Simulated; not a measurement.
# Lattice dynamics of TiRh (Pm-3m), part 2 of 2

How does TiRh (Pm-3m) vibrate, and is this structure a minimum?

DFT PBEsol, scalar-relativistic, plane waves, PAW; PAW set soft_1.

So far. Step 3 (Tight relaxation): The forces vanish by symmetry and the pressure is 0.000 GPa, within the tolerances set. The cell now holds 14.48 Å³/atom. The relaxed cell has a = 3.071 Å (conventional setting).

### Step 4. Modes at Γ

The zone centre comes first: it holds the modes that light can see, as far as symmetry allows. No field response is asked, since the mesh shows no gap.

input.yaml reads:

```yaml
crystal:
  lattice:
    - [3.070674756, 0.0, 0.0]
    - [0.0, 3.070674756, 0.0]
    - [0.0, 0.0, 3.070674756]
  atoms:
    - { symbol: Ti, position: [0.5, 0.5, 0.5] }
    - { symbol: Rh, position: [0.0, 0.0, 0.0] }
kpoints:
  mp_grid: { grid: [16, 16, 16] }
hamiltonian:
  xc: pbesol
  pseudopotentials: { kind: paw, paw: { folder: soft_1 }, xc_functional: pbe }
scf:
  occupations: { method: methfessel_paxton, width: 0.2 }
output:
  eigenvalues: true
phonons:
  method: dfpt
```

Run with:

```bash
$ dft run input.yaml --threads 4 --pin off --max-ram 10240MiB --backend cpu --events-out ev --progress --plain --runs-dir out
```

Numbers of over 12 decimals in the logs are rounded to 6 here.

The log of the run:

```text
[...]
Crystal: 2 atoms, lattice volume = 28.954 Å³
Basis set: ecut = 420 eV, 587 PW (Γ), exchange–correlation on 48×48×48 points (8 copies of the dense FFT grid, shifted against one another)
Bands: 19, of which v1, the nominal top of the filled ones, is band 15 counted from 1 (14 counted from 0)
Symmetry: 48 space group operations
k-points: 405 of 4096 (irreducible under 8 space group operations, time reversal used)
[...]
SCF iter   1: F=—  HF=-8819.663979 eV  |F-HF|=—  |Δ(HF+E_count)|=         —  Δρ=3.69e-1  dr2=6.38e1  ethr=3.10e-3  ⟨swp⟩=4.4  Hψ=28291  notcnv=0
[...]
SCF iter  10: F=-8814.141668 eV  HF=-8814.141668 eV  |F-HF|=1.82e-12  |Δ(HF+E_count)|=  6.04e-10  S|Δr|=    0.00e0  Δρ=1.82e-7  dr2=5.01e-12  ethr=1.00e-12  ⟨swp⟩=4.1  Hψ=37409  notcnv=0
SCF 1 converged in 10 iterations: F = -8814.141668 eV  dr2 = 5.01e-12
[...]
DFPT response loops at Γ: preconditioner auto → Kerker (q_TF=auto, 2.729 Å⁻¹) (partly filled bands, converged f_vac=0.000); β = 1.00, the filter's whole step (`scf.mixing.beta` (0.50) is not read by the response loops under this deck's `scf.mixing.preconditioner`; to damp them name `kerker` or `kerker_dos`, under which they read `scf.mixing.beta`, and type it under 1.00, their step now; both keys bind the ground state too); Broyden in place of MSR1
SCF converged after 10 iterations
[...]
Free energy (F): -8814.141668 eV
[...]
Internal energy: -8814.141357 eV  (E = F + TS)
E sigma→0 (E₀):  -8814.141590 eV
Entropy (-TS):   -0.000311 eV (-0.156 meV/atom)
Fermi energy:    19.154409 eV
[...]
--- Band table (eV; the first three rows and the last of 405) ---
  k-point 0: bands = [... 11 lower, 16.6678, 16.6678, 16.6678, 19.9365, 19.9365, 21.7132, 21.7132, 21.7132]
  k-point 1: bands = [... 11 lower, 16.6544, 16.6544, 16.6893, 19.8727, 19.9598, 21.5820, 21.5820, 21.6787]
  k-point 2: bands = [... 11 lower, 16.6170, 16.6170, 16.7520, 19.6879, 20.0246, 21.2437, 21.2437, 21.5792]
  k-point 404: bands = [... 11 lower, 17.2064, 17.2064, 17.2064, 18.3334, 18.3334, 21.6589, 21.6589, 27.5365]
--- Phonons (Γ-DFPT): 2 representative perturbations + reference, on 405 of 4096 k-points (Σ response iterations 6) ---
  k mesh reduced under 8 symmetry operations, with k and −k counted as one. Each operation leaves every solved perturbation unchanged. A smaller set is not used because it would not reduce the number of displacements times k-points to solve
  ASR residual: 5.774e-5 → 0.000e0 eV/Å²; symmetrization residual: 3.961e-7 eV/Å²
  ASR residual per site (eV/Å²): 4.57e-5 5.77e-5
  Γ frequencies (cm⁻¹): 0.00 0.00 0.00 193.36 193.36 193.36
  non-analytic LO–TO correction: not included (Born effective charges unavailable; polar crystals: no LO–TO splitting at Γ)
```

Run time: 10 s. Hardware: 4 threads of Intel Xeon 6975P-C (Granite Rapids), shared host; peak memory 1 GiB.

Numbers from this step:

```yaml
sum_rule_residual_before_enforcement: 5.77e-5 eV/Å²
point_group: m-3m
highest_optical_mode_at_the_zone_centre_no_lo_to_term: 193.4 cm⁻¹
lowest_optical_zone_centre_mode: 193.4 cm⁻¹
```

Patterns of degenerate modes are one choice out of their space. The modes at Γ (shares of kinetic energy by element, %):

| mode | frequency (cm⁻¹) | symmetry | Ti % | Rh % |
| --- | --- | --- | --- | --- |
| 1 | 0.0 | acoustic | 32 | 68 |
| 2 | 0.0 | acoustic | 32 | 68 |
| 3 | 0.0 | acoustic | 32 | 68 |
| 4 | 193.4 | T1u | 68 | 32 |
| 5 | 193.4 | T1u | 68 | 32 |
| 6 | 193.4 | T1u | 68 | 32 |

Displacements in mode 6 (193.4 cm⁻¹), the largest set to 1:
```
Ti1  0.00  0.00  1.00
Rh2  0.00  0.00 -0.47
```

Before it was imposed, the acoustic sum rule was missed by 5.8e-5 eV/Å². Small misses are needed for a sound result but don't prove that mesh and cutoff are converged. The lowest optical mode is real, 193 cm⁻¹.

### Step 5. Response at finite wavevector

Stability and thermal properties need the whole zone. Linear response on a 4×4×4 q mesh gives force constants as far as a supercell of that size would.

input.yaml, as its differences from that of step 4:

```diff
@@ -19 +19,8 @@
   method: dfpt
+  qmesh: [4, 4, 4]
+  temperatures: { t_max: 1000, t_step: 50 }
+  qpath:
+    path:
+      - [[0.0, 0.0, 0.0], [0.0, 0.5, 0.0], [0.5, 0.5, 0.0], [0.0, 0.0, 0.0], [0.5, 0.5, 0.5], [0.0, 0.5, 0.0]]
+      - [[0.5, 0.5, 0.5], [0.5, 0.5, 0.0]]
+    npoints: 10
```

The log of the run:

```text
[...]
Crystal: 2 atoms, lattice volume = 28.954 Å³
Basis set: ecut = 420 eV, 587 PW (Γ), exchange–correlation on 48×48×48 points (8 copies of the dense FFT grid, shifted against one another)
Bands: 19, of which v1, the nominal top of the filled ones, is band 15 counted from 1 (14 counted from 0)
Symmetry: 48 space group operations
k-points: 165 of 4096
[...]
SCF iter   1: F=—  HF=-8819.663980 eV  |F-HF|=—  |Δ(HF+E_count)|=         —  Δρ=3.69e-1  dr2=6.38e1  ethr=3.10e-3  ⟨swp⟩=4.4  Hψ=11535  notcnv=0
[...]
SCF iter  10: F=-8814.141668 eV  HF=-8814.141668 eV  |F-HF|=5.46e-12  |Δ(HF+E_count)|=  6.04e-10  S|Δr|=    0.00e0  Δρ=1.84e-7  dr2=5.14e-12  ethr=1.00e-12  ⟨swp⟩=4.0  Hψ=15185  notcnv=0
SCF 1 converged in 10 iterations: F = -8814.141668 eV  dr2 = 5.14e-12
[...]
phonons: the bands overlap, so this run is a metal and interpolates without the dipole-dipole term. If the crystal is really an insulator or semiconductor, its LO-TO splitting is missing
NSCF: frozen V_eff on 165 k-points
[...]
DFPT response loops at q = (0, 0, 0) (fractional): preconditioner auto → Kerker (q_TF=auto, 2.729 Å⁻¹) (partly filled bands, converged f_vac=0.000); β = 1.00, the filter's whole step (`scf.mixing.beta` (0.50) is not read by the response loops under this deck's `scf.mixing.preconditioner`; to damp them name `kerker` or `kerker_dos`, under which they read `scf.mixing.beta`, and type it under 1.00, their step now; both keys bind the ground state too); Broyden in place of MSR1
[...]
SCF converged after 10 iterations
[...]
Free energy (F): -8814.141668 eV
[...]
Internal energy: -8814.141357 eV  (E = F + TS)
E sigma→0 (E₀):  -8814.141590 eV
Entropy (-TS):   -0.000311 eV (-0.156 meV/atom)
Fermi energy:    19.154409 eV
[...]
--- Band table (eV; the first three rows and the last of 165) ---
  k-point 0: bands = [... 11 lower, 16.6678, 16.6678, 16.6678, 19.9365, 19.9365, 21.7132, 21.7132, 21.7132]
  k-point 1: bands = [... 11 lower, 16.6544, 16.6544, 16.6893, 19.8727, 19.9598, 21.5820, 21.5820, 21.6787]
  k-point 2: bands = [... 11 lower, 16.6170, 16.6170, 16.7520, 19.6879, 20.0246, 21.2437, 21.2437, 21.5792]
  k-point 164: bands = [... 11 lower, 17.2064, 17.2064, 17.2064, 18.3334, 18.3334, 21.6589, 21.6589, 27.5365]
--- Phonons (Γ-DFPT): 2 representative perturbations + reference (Σ response iterations 6) ---
  ASR residual: 5.642e-5 → 0.000e0 eV/Å²; symmetrization residual: 4.607e-6 eV/Å²
  ASR residual per site (eV/Å²): 4.83e-5 5.64e-5
  Γ frequencies (cm⁻¹): 0.00 0.00 0.00 193.36 193.36 193.36
--- Phonons (arbitrary-q DFPT): 10 irreducible q on the 4×4×4 mesh ---
  q = [0.0000, 0.0000, 0.0000] (star 1, of the zone-centre solve; hermiticity 2.05e-6, symmetrization 9.82e-13): -0.00 -0.00 0.00 193.36 193.36 193.36
  q = [0.0000, 0.0000, 0.2500] (star 6, 4 solved perturbations in 4032 linear systems a pass and spin channel, the states on 1296 of 4096 k-point pairs; hermiticity 2.05e-6, symmetrization 1.71e-12): 64.53 64.53 98.23 183.57 183.57 198.40
[...]
q = [0.0000, 0.2500, -0.5000] (star 12, 6 solved perturbations on 1296 of 4096 k-point pairs; hermiticity 1.45e-6, symmetrization 3.47e-14): -43.98 67.22 68.99 172.94 219.73 266.35
[...]
sum rule: each row above includes the acoustic sum rule's correction from the zone centre's row sums; it moved no ω² by more than (0.52 cm⁻¹)²
  mesh force constants: q→R imaginary residual 2.96e-18; ASR residual 5.642e-5 → 0.000e0 eV/Å²; symmetrization residual 4.441e-15 eV/Å²
  interpolated dispersion: 62 rows × 6 modes
  density of states and harmonic sums: on the 20×20×20 q-mesh, interpolated from the force constants of a 4×4×4 supercell (no non-analytic term)
  largest difference from the sums on the solved wave vectors: F 5.06e-2 eV, S 6.36e-5 and C_V 1.58e-5 eV/K
  zero-point energy: 0.048729 eV/cell   skipped modes (ω ≤ 0): 151, of them read as no rigid motion or as one in doubt: 148 (5.835e-1 modes/cell left out, lowest -98.34 cm⁻¹)   left out of the sums: 9.73e-2 of the cell's modes: C_V's classical limit lies that fraction below 3 k_B per atom; for a crystal, a wire or a layer, F and S can be off by more, and a phonons.interpolated_qmesh denser along its periods is the remedy for the sampling
```

It took 5.2 min on 4 threads; peak memory 3.4 GiB; 20 min of CPU time.

This step gave:

| Quantity | Value |
| --- | --- |
| sum-rule residual before enforcement | 5.64e-5 eV/Å² |
| lowest frequency on the path | -98.34 cm⁻¹ |
| highest frequency on the path or at a solved wavevector | 266.7 cm⁻¹ |
| lowest mode on the q mesh (acoustic modes at Γ apart) | -98.34 cm⁻¹ |

Frequencies (cm⁻¹) solved at each irreducible wavevector; negative means imaginary. Frequencies by wavevector, by row:

| q in reciprocal lattice units | star | mode 1 | mode 2 | mode 3 | mode 4 | mode 5 | mode 6 |
| --- | --- | --- | --- | --- | --- | --- | --- |
| 0 0 0 | 1 | 0 | 0 | 0 | 193.4 | 193.4 | 193.4 |
| 0 0 0.25 | 6 | 64.5 | 64.5 | 98.2 | 183.6 | 183.6 | 198.4 |
| 0 0 -0.5 | 3 | 63 | 63 | 129.4 | 170.7 | 170.7 | 258.8 |
| 0 0.25 0.25 | 12 | -6.5 | 71.8 | 79 | 175.8 | 206.8 | 219.6 |
| 0 0.25 -0.5 | 12 | -44 | 67.2 | 69 | 172.9 | 219.7 | 266.4 |
| 0 -0.5 -0.5 | 3 | 35.7 | 35.7 | 63.3 | 172.8 | 251.9 | 251.9 |
| 0.25 0.25 0.25 | 8 | -98.3 | 18.9 | 18.9 | 206.2 | 207.2 | 207.2 |
| 0.25 0.25 -0.5 | 12 | -47.5 | 77.6 | 80.2 | 199.6 | 207.2 | 257.4 |
| 0.25 -0.5 -0.5 | 6 | 51.9 | 81.2 | 81.2 | 198.3 | 245.1 | 245.1 |
| -0.5 -0.5 -0.5 | 1 | 87 | 87 | 87 | 232.6 | 232.6 | 232.6 |

Interpolated from a 4×4×4 q mesh. The phonon branches at the labelled points (cm⁻¹):

| point | branch 1 | branch 2 | branch 3 | branch 4 | branch 5 | branch 6 |
| --- | --- | --- | --- | --- | --- | --- |
| Γ | 0 | 0 | 0 | 193 | 193 | 193 |
| halfway | 64 | 64 | 98 | 184 | 184 | 198 |
| X | 63 | 63 | 129 | 171 | 171 | 259 |
| halfway | -44 | 67 | 69 | 173 | 220 | 266 |
| M | 36 | 36 | 63 | 173 | 252 | 252 |
| halfway | -6 | 72 | 79 | 176 | 207 | 220 |
| Γ | 0 | 0 | 0 | 193 | 193 | 193 |
| halfway | -98 | 19 | 19 | 206 | 207 | 207 |
| R | 87 | 87 | 87 | 233 | 233 | 233 |
| halfway | -48 | 78 | 80 | 200 | 207 | 257 |
| X | 63 | 63 | 129 | 171 | 171 | 259 |
| jump to R | 87 | 87 | 87 | 233 | 233 | 233 |
| halfway | 52 | 81 | 81 | 198 | 245 | 245 |
| M | 36 | 36 | 63 | 173 | 252 | 252 |

The phonon branches as a text plot (rows in cm⁻¹):

```
    259 |      *********                            ******      *
    244 |            ** ***                      ***       *****
    229 |     *     *      **              *******        *
    213 |    *     *         **         ***       ***      **
    198 |** *     *            *********            ***      *
    183 | *****  *           ***** *                 ****     **
    168 |      **************  *    ***                 **      *
    153 |
    137 |
    122 |     ****                                      **
    107 |    *
     92 |   *     *           **    *       ********   *  ***
     77 |  *  *    *      ***** *    **    * *  **  ***    * *
     61 |   ** ***********     *         ** *         ****  * ***
     46 | **         **    **   ** *              *          ****
     31 |**            ****      *
     16 |*        *   *   ***      **** *              *
      1 |                    *  ***
    -15 |                     **                   *
    -30 |          * *                 *
    -45 |           *                      *        * *
    -60 |                              *             *
    -75 |
    -91 |                               ***
         Γ      X      M          Γ            R        X|R     M
```

Tetrahedra on a 20×20×20 mesh, mean over bins of 5 cm-1. Interpolated from a 4×4×4 q mesh. Phonon density of states against wavenumber; read off at these points:

| wavenumber (cm⁻¹) | phonon density of states (1/cm⁻¹/cell) |
| --- | --- |
| -98 | 2.0e-4 |
| -88 | 0.00186 |
| -78 | 0.00284 |
| -68 | 0.00398 |
| -58 | 0.00565 |
| -48 | 0.00945 |
| -42 | 0.0120 |
| -38 | 0.0103 |
| -28 | 0.00724 |
| -18 | 0.00653 |
| -8 | 0.00697 |
| 2 | 0.00772 |
| 12 | 0.00796 |
| 22 | 0.00995 |
| 32 | 0.0143 |
| 42 | 0.0215 |
| 52 | 0.0255 |
| 62 | 0.0426 |
| 68 | 0.0696 |
| 72 | 0.0613 |
| 82 | 0.0266 |
| 88 | 0.0314 |
| 98 | 0.0113 |
| 108 | 0.00269 |
| 118 | 0.00123 |
| 128 | 1.1e-4 |
| 138 | 0 |
| 148 | 0 |
| 158 | 0 |
| 168 | 8.3e-4 |
| 178 | 0.0590 |
| 188 | 0.0372 |
| 198 | 0.0312 |
| 208 | 0.0278 |
| 218 | 0.0252 |
| 228 | 0.0258 |
| 238 | 0.0304 |
| 248 | 0.0312 |
| 258 | 0.0214 |
| 268 | 0.00228 |

The partial phonon density of states has structure finer than the step of the table below, so its rows give means over 10 cm⁻¹, whole bins alone (the curve runs from -109 to 284 cm⁻¹). Peaks (cm⁻¹: height): Rh -40.0: 0.0116, 68.8: 0.0597; Ti 175.1: 0.0517, 244.3: 0.0313.

Phonopy on the run's constants, 19x19x19 mesh, Gaussian sigma 2.8 cm-1. Interpolated from a 4×4×4 q mesh. The partial phonon density of states by wavenumber; means over each step; values in 1/cm⁻¹/cell:

| wavenumber (cm⁻¹) | Rh | Ti |
| --- | --- | --- |
| -100 | 3.2e-4 | 8.0e-5 |
| -90 | 0.00154 | 3.7e-4 |
| -80 | 0.00218 | 4.5e-4 |
| -70 | 0.00352 | 6.4e-4 |
| -60 | 0.00459 | 6.3e-4 |
| -50 | 0.00831 | 8.5e-4 |
| -40 | 0.0109 | 0.00107 |
| -30 | 0.00748 | 7.9e-4 |
| -20 | 0.00668 | 0.00103 |
| -10 | 0.00605 | 0.00113 |
| 0 | 0.00205 | 4.4e-4 |
| 10 | 0.00432 | 9.1e-4 |
| 20 | 0.00923 | 0.00192 |
| 30 | 0.0124 | 0.00238 |
| 40 | 0.0161 | 0.00285 |
| 50 | 0.0213 | 0.00386 |
| 60 | 0.0336 | 0.00458 |
| 70 | 0.0540 | 0.00543 |
| 80 | 0.0311 | 0.00339 |
| 90 | 0.0182 | 0.00150 |
| 100 | 0.00753 | 5.9e-4 |
| 110 | 0.00218 | 2.6e-4 |
| 120 | 0.00103 | 1.1e-4 |
| 130 | 1.8e-4 | 5.2e-6 |
| 140 | 2.7e-6 | 0 |
| 150 | 0 | 0 |
| 160 | 3.3e-6 | 2.0e-4 |
| 170 | 8.6e-4 | 0.0220 |
| 180 | 0.00451 | 0.0437 |
| 190 | 0.00620 | 0.0307 |
| 200 | 0.00572 | 0.0252 |
| 210 | 0.00446 | 0.0222 |
| 220 | 0.00337 | 0.0210 |
| 230 | 0.00306 | 0.0253 |
| 240 | 0.00276 | 0.0267 |
| 250 | 0.00273 | 0.0259 |
| 260 | 0.00138 | 0.0183 |
| 270 | 2.1e-4 | 0.00356 |

Second derivatives of the energy by pair, one row for each kind of neighbour of each atom listed. Each entry sums the pair over the periodic images of the supercell that the q mesh stands for, and in a polar crystal it holds the long-range dipole part too. Force constants by pair, by row:

| atom | neighbour | distance (Å) | third of the trace (eV/Å²) | along the pair's line (eV/Å²) |
| --- | --- | --- | --- | --- |
| Ti1 | itself | 0 | 7.185 | – |
| Ti1 | Rh | 2.659 | -0.4 | -2.054 |
| Ti1 | Ti | 3.071 | -0.4143 | -1.407 |
| Ti1 | Ti | 4.343 | -0.0675 | -0.0489 |
| Ti1 | Rh | 5.092 | -0.0482 | -0.2243 |
| Ti1 | Ti | 5.319 | -0.0395 | -0.1157 |
| Ti1 | Ti | 6.141 | 0.2326 | 0.6228 |
| Ti1 | Rh | 6.692 | -0.0035 | -0.0329 |
| Ti1 | Ti | 6.866 | 0.0199 | 0.0492 |
| Rh2 | itself | 0 | 3.043 | – |
| Rh2 | Ti | 2.659 | -0.4 | -2.054 |
| Rh2 | Rh | 3.071 | 0.1163 | -0.5123 |
| Rh2 | Rh | 4.343 | 0.0629 | 0.1617 |
| Rh2 | Ti | 5.092 | -0.0482 | -0.2243 |
| Rh2 | Rh | 5.319 | 0.0208 | -0.0584 |
| Rh2 | Rh | 6.141 | 0.1648 | 0.8495 |
| Rh2 | Ti | 6.692 | -0.0035 | -0.0329 |
| Rh2 | Rh | 6.866 | -0.0077 | 0.0085 |

Symmetry leaves 10 wavevectors to solve. The lowest mode among them, the acoustic zeros apart, lies at q = (0.25, 0.25, 0.25) and is imaginary, 98.3i cm⁻¹, so the energy falls along it.

### Step 6. Isotope substitution

An isotope changes the mass and not the force constants, so no new electronic calculation is needed; the shifts show which modes move this element.

The same force constants with the mass of Ti changed from 47.867 to 49.945 u (phonopy, no LO-TO term). Both lists are sorted by frequency; levels can cross, so a row need not hold one and the same mode. Modes under 3 cm⁻¹ are left out. Isotope shifts, by row:

| q | rank | natural mass (cm⁻¹) | changed mass (cm⁻¹) |
| --- | --- | --- | --- |
| 0 0 0 | 4 | 193.4 | 190.6 |
| 0 0 0 | 5 | 193.4 | 190.6 |
| 0 0 0 | 6 | 193.4 | 190.6 |
| 0 0 0.25 | 1 | 64.53 | 64.23 |
| 0 0 0.25 | 2 | 64.53 | 64.23 |
| 0 0 0.25 | 3 | 98.23 | 98.18 |
| 0 0 0.25 | 4 | 183.6 | 180.6 |
| 0 0 0.25 | 5 | 183.6 | 180.6 |
| 0 0 0.25 | 6 | 198.4 | 194.3 |
| 0 0 -0.5 | 1 | 62.97 | 62.97 |
| 0 0 -0.5 | 2 | 62.97 | 62.97 |
| 0 0 -0.5 | 3 | 129.4 | 129.4 |
| 0 0 -0.5 | 4 | 170.7 | 167.1 |
| 0 0 -0.5 | 5 | 170.7 | 167.1 |
| 0 0 -0.5 | 6 | 258.8 | 253.4 |
| 0 0.25 0.25 | 1 | -6.54 | -6.51 |
| 0 0.25 0.25 | 2 | 71.78 | 71.63 |
| 0 0.25 0.25 | 3 | 78.96 | 78.74 |
| 0 0.25 0.25 | 4 | 175.8 | 172.6 |
| 0 0.25 0.25 | 5 | 206.8 | 202.9 |
| 0 0.25 0.25 | 6 | 219.6 | 215.9 |

A mode of this element alone would shift by -2.10 %. The highest zone-centre frequency without the field goes from 193.4 to 190.6 cm⁻¹ (-1.4 %). The product of the frequency ratios over all optical modes at Γ is 0.958; the product rule, (m/m′)^(3k/2) (M′/M)^(3/2) with k = 1 such atoms and M the mass of the cell, gives 0.958.

### Step 7. Results

| Property | Result |
| --- | --- |
| space group after relaxation (within 0.01 Å) | Pm-3m |
| volume per atom | 14.5 Å³ |
| electronic character | no gap on this mesh |
| highest optical mode at the zone centre (no LO-TO term) | 193 cm⁻¹ |
| lowest optical zone-centre mode | 193 cm⁻¹ |
| lowest mode on the q mesh (acoustic modes at Γ apart) | -98.3 cm⁻¹ |
| highest frequency on the path or at a solved wavevector | 267 cm⁻¹ |
| imaginary modes on the 4×4×4 q mesh | yes |

Modes are clearly imaginary (beyond 10i cm⁻¹) at 3 of the 10 irreducible wavevectors, most at q = (0.25, 0.25, 0.25) (98.3i cm⁻¹), so this structure is not a minimum of the energy. The optical modes at Γ form one degenerate level at 193 cm⁻¹. The highest mode in this list at Γ, 193.4 cm⁻¹, has its largest share on Ti (68 % of the kinetic energy). With no gap, or one that is small against the smearing, the frequencies hang on the k mesh and the smearing, most of all near Kohn anomalies. The phonon runs are without spin polarisation, although the cell has an odd electron count. The PAW files were made for PBE and serve the other functionals too. These are harmonic frequencies at zero temperature: anharmonic shifts, linewidths and thermal expansion are left out.

[Logs are printed without paths, hosts, clocks, repeated set-up lines and the standing remarks that a program may print on its own settings, such as how far it seeks lower states.]

[Hosts, paths, dates, database ids (printed as entryN), source tags and the programs' standing remarks are cut or masked in the printed files.]
